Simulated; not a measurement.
## Cost against accuracy in the optics of MgO (Periclase)

Settings are changed, step by step, from a base run on MgO (Periclase). The cell comes from an older database entry, whose edges can differ from later determinations, mostly by under a per cent.

Main program and level: unnamed code; DFT, PBE, plane-wave PAW, default files, scalar-relativistic, independent-particle optical response without local fields.

Report form: the programs' logs are mostly left out.

The database entry behind the starting cell differs from later determinations by our own check (about 0.1 % long), so it need not match the best structure at ambient conditions.

**1. Set-up**

The structure is cubic, space group Fm-3m (No. 225). The conventional cell has a = 4.217 Å, b = 4.217 Å, c = 4.217 Å, α = 90.00°, β = 90.00°, γ = 90.00°. Mg has 6 O at 2.11 Å nearest. O has 6 Mg at 2.11 Å nearest. Farther neighbours and most contacts between anions are not listed.

**2. Spectrum**

With the density converged, the vertical transitions are summed over the zone.

Contents of input.yaml:

```yaml
crystal:
  lattice:
    - [0.0, 2.1085, 2.1085]
    - [2.1085, 0.0, 2.1085]
    - [2.1085, 2.1085, 0.0]
  atoms:
    - { symbol: Mg, position: [0.0, 0.0, 0.0] }
    - { symbol: O, position: [0.5, 0.5, 0.5] }
kpoints:
  mp_grid: { grid: [9, 9, 9] }
scf:
  occupations: { method: fixed }
hamiltonian:
  xc: pbe
  pseudopotentials: { kind: paw }
output:
  optics:
    e_range: [0, 22]
    de: 0.05
    sigma: 0.2
    nscf_kmesh: { grid: [14, 14, 14] }
    bands: { spectra_wanted_up_to: 22 }
```

Started as:

```bash
> dft run input.yaml --threads 4 --pin off --max-ram 8192MiB --backend cpu --events-out ev --progress --plain --runs-dir out
```

Wall time 2.5 s (4 threads of Intel Xeon Platinum 8488C (Sapphire Rapids), shared host); peak memory 0.59 GiB.

Read-outs, printed or worked out from the files:

- electronic dielectric constant ε∞, mean over x, y and z (by symmetry where fewer were run): 3.263
- absorption onset, first axis (α over 10⁴ cm⁻¹, or the direct gap if that lies higher): 4.709 eV
- main peak of Im epsilon, first axis: 11.06 eV
- least direct gap on the mesh: 4.709 eV
- bands summed: 21
- spectra valid up to: 35.19 eV
- program's estimate of the k-sum error in Im epsilon: 0.09 %
- electrons in the f-sum: 7.570

Table of Im ε, any direction by photon energy; read off at these points:

photon energy (eV), Im ε, any direction and a bar:
```
     4.00       0.00 
     4.50       0.02 
     5.00       0.50 ###
     5.50       0.79 ####
     6.00       0.96 #####
     6.50       1.10 ######
     7.00       1.25 ######
     7.50       1.45 ########
     8.00       1.81 #########
     8.50       3.10 ################
     8.75       3.60 ###################
     9.00       3.43 ##################
     9.50       3.04 ################
    10.00       2.79 ##############
    10.50       3.30 #################
    11.00       5.79 ##############################
    11.50       4.41 #######################
    12.00       3.26 #################
    12.50       2.89 ###############
    13.00       2.81 ###############
    13.50       1.92 ##########
    14.00       2.62 ##############
    14.50       2.48 #############
    15.00       3.61 ###################
    15.20       3.93 ####################
    15.50       3.41 ##################
    16.00       2.57 #############
    16.50       2.67 ##############
    17.00       2.26 ############
    17.50       2.26 ############
    18.00       2.72 ##############
    18.50       1.40 #######
    19.00       0.93 #####
    19.50       0.68 ####
    20.00       0.62 ###
    20.50       0.70 ####
    21.00       0.93 #####
    21.50       0.61 ###
    22.00       0.49 ###
```

The most distinct maxima of the Im ε, any direction lie at 8.75, 11.05 and 15.20 eV, the highest at 11.1 eV. 

**3. Sum at the mesh points, 14×14×14**

Without k·p interpolation the sum runs over the mesh points alone, as most programs do it; it is cheaper and noisier.

input.yaml, as its differences from that of step 2:

```diff
@@ -21,2 +21,3 @@
     nscf_kmesh: { grid: [14, 14, 14] }
+    kdotp_interpolation: "off"
     bands: { spectra_wanted_up_to: 22 }
```

Run time: 1.8 s. Hardware: 4 threads; peak memory 0.36 GiB.

Numbers from this step:

| Quantity | Value |
| --- | --- |
| spectra valid up to | 35.83 eV |
| electrons in the f-sum | 7.568 |

The sum runs over mesh points 0.18 Å⁻¹ apart with no interpolation, so peaks are partly noise of the mesh and static values carry its error.

The Im ε has structure finer than the step of the table below, so its rows give means over 1 eV, whole bins alone (the curve runs from 0 to 22 eV). Peaks (eV: height): base run 8.8: 3.60, 11.1: 5.83, 15.2: 3.93; sum at the mesh points, 14×14×14 6.0: 1.43, 6.8: 1.70, 8.9: 4.18, 10.2: 3.69, 11.0: 6.74, 15.1: 3.86, 17.9: 3.03.

The runs together. The Im ε by photon energy; means over each step:

```csv
photon energy (eV),base run,"sum at the mesh points, 14×14×14"
3,0,0
4,9.3e-4,0.00299
5,0.440,0.429
6,0.951,0.884
7,1.26,1.30
8,1.96,2.05
9,3.35,3.32
10,2.88,2.93
11,5.02,5.01
12,3.38,3.39
13,2.58,2.49
14,2.41,2.43
15,3.36,3.35
16,2.74,2.75
17,2.37,2.38
18,2.28,2.25
19,0.950,0.982
20,0.638,0.627
21,0.811,0.785
```

ε∞ stays at 3.26 and the least direct gap stays at 4.71 eV, in 69 % of the base run's time.

**4. Norm-conserving files**

Norm-conserving potentials need a higher cutoff and treat the core region otherwise than PAW, so they check the potentials.

This step: DFT, PBE, plane waves, norm-conserving files, scalar-relativistic, independent-particle optical response without local fields.

input.yaml, as its differences from that of step 3:

```diff
@@ -14,3 +14,3 @@
   xc: pbe
-  pseudopotentials: { kind: paw }
+  pseudopotentials: { kind: nc }
 output:
@@ -21,3 +21,2 @@
     nscf_kmesh: { grid: [14, 14, 14] }
-    kdotp_interpolation: "off"
     bands: { spectra_wanted_up_to: 22 }
```

Elapsed: 4.1 s, on 4 threads; peak memory 0.69 GiB; 15 s of CPU time.

Numbers from this step:

```
electronic dielectric constant ε∞, mean over x, y and z (by symmetry where fewer were run) : 3.262
absorption onset, first axis (α over 10⁴ cm⁻¹, or the direct gap if that lies higher)      : 4.714 eV
least direct gap on the mesh                                                               : 4.714 eV
spectra valid up to                                                                        : 35.24 eV
program's estimate of the k-sum error in Im epsilon                                        : 0.1 %
electrons in the f-sum                                                                     : 7.587
```

The Im ε has structure finer than the step of the table below, so its rows give means over 1 eV, whole bins alone (the curve runs from 0 to 22 eV). Peaks (eV: height): base run 8.8: 3.60, 11.1: 5.83, 15.2: 3.93; norm-conserving files 8.8: 3.59, 11.1: 5.82, 15.2: 3.93.

The runs together. The Im ε by photon energy; means over each step:

```
photon energy (eV)  base run  norm-conserving files
                 3         0                      0
                 4    9.3e-4                 8.6e-4
                 5     0.440                  0.435
                 6     0.951                  0.948
                 7      1.26                   1.25
                 8      1.96                   1.96
                 9      3.35                   3.34
                10      2.88                   2.87
                11      5.02                   5.01
                12      3.38                   3.37
                13      2.58                   2.58
                14      2.41                   2.41
                15      3.36                   3.36
                16      2.74                   2.74
                17      2.37                   2.38
                18      2.28                   2.27
                19     0.950                  0.942
                20     0.638                  0.636
                21     0.811                  0.803
```

ε∞ stays at 3.26, the least direct gap stays at 4.71 eV, the onset stays at 4.71 eV and the main peak stays at 11.1 eV, at 1.6 times the base run's time.

**5. Cost and result**

Times are for 4 threads of Intel Xeon Platinum 8488C (Sapphire Rapids), shared host. Results by setting:

| no. | run | least direct gap on the mesh (eV) | electronic dielectric constant ε∞, mean over x, y and z (by symmetry where fewer were run) | time | memory (GiB) |
| --- | --- | --- | --- | --- | --- |
| 1 | spectrum | 4.709 | 3.263 | 2.5 s | 0.59 |
| 2 | sum at the mesh points, 14×14×14 (k not converged) | 4.709 | 3.263 | 1.8 s | 0.36 |
| 3 | norm-conserving files | 4.714 | 3.262 | 4.1 s | 0.69 |

**6. What came out**

```
electronic dielectric constant ε∞, mean over x, y and z (by symmetry where fewer were run) (independent particles) : 3.26
absorption onset, first axis (α over 10⁴ cm⁻¹, or the direct gap if that lies higher)                              : 4.71 eV
main peak of Im epsilon, first axis                                                                                : 11.1 eV
```

What this shows: ε∞ changes by under 1 % in “norm-conserving files” and “sum at the mesh points, 14×14×14”. Lines 0.2 eV wide carry a tail of absorption under the direct gap, past the threshold already at 4.64 eV. Excitons and phonon-assisted transitions are missing, and so are local fields; PBE gaps are as a rule too small, which pulls the onset down and ε∞ up. In the base run ε includes the program's bounded estimate of what the bands above those summed add.

[Logs are printed without paths, hosts, clocks, repeated set-up lines and the standing remarks that a program may print on its own settings, such as how far it seeks lower states.]

[Hosts, paths, dates, database ids (printed as entryN), source tags and the programs' standing remarks are cut or masked in the printed files.]
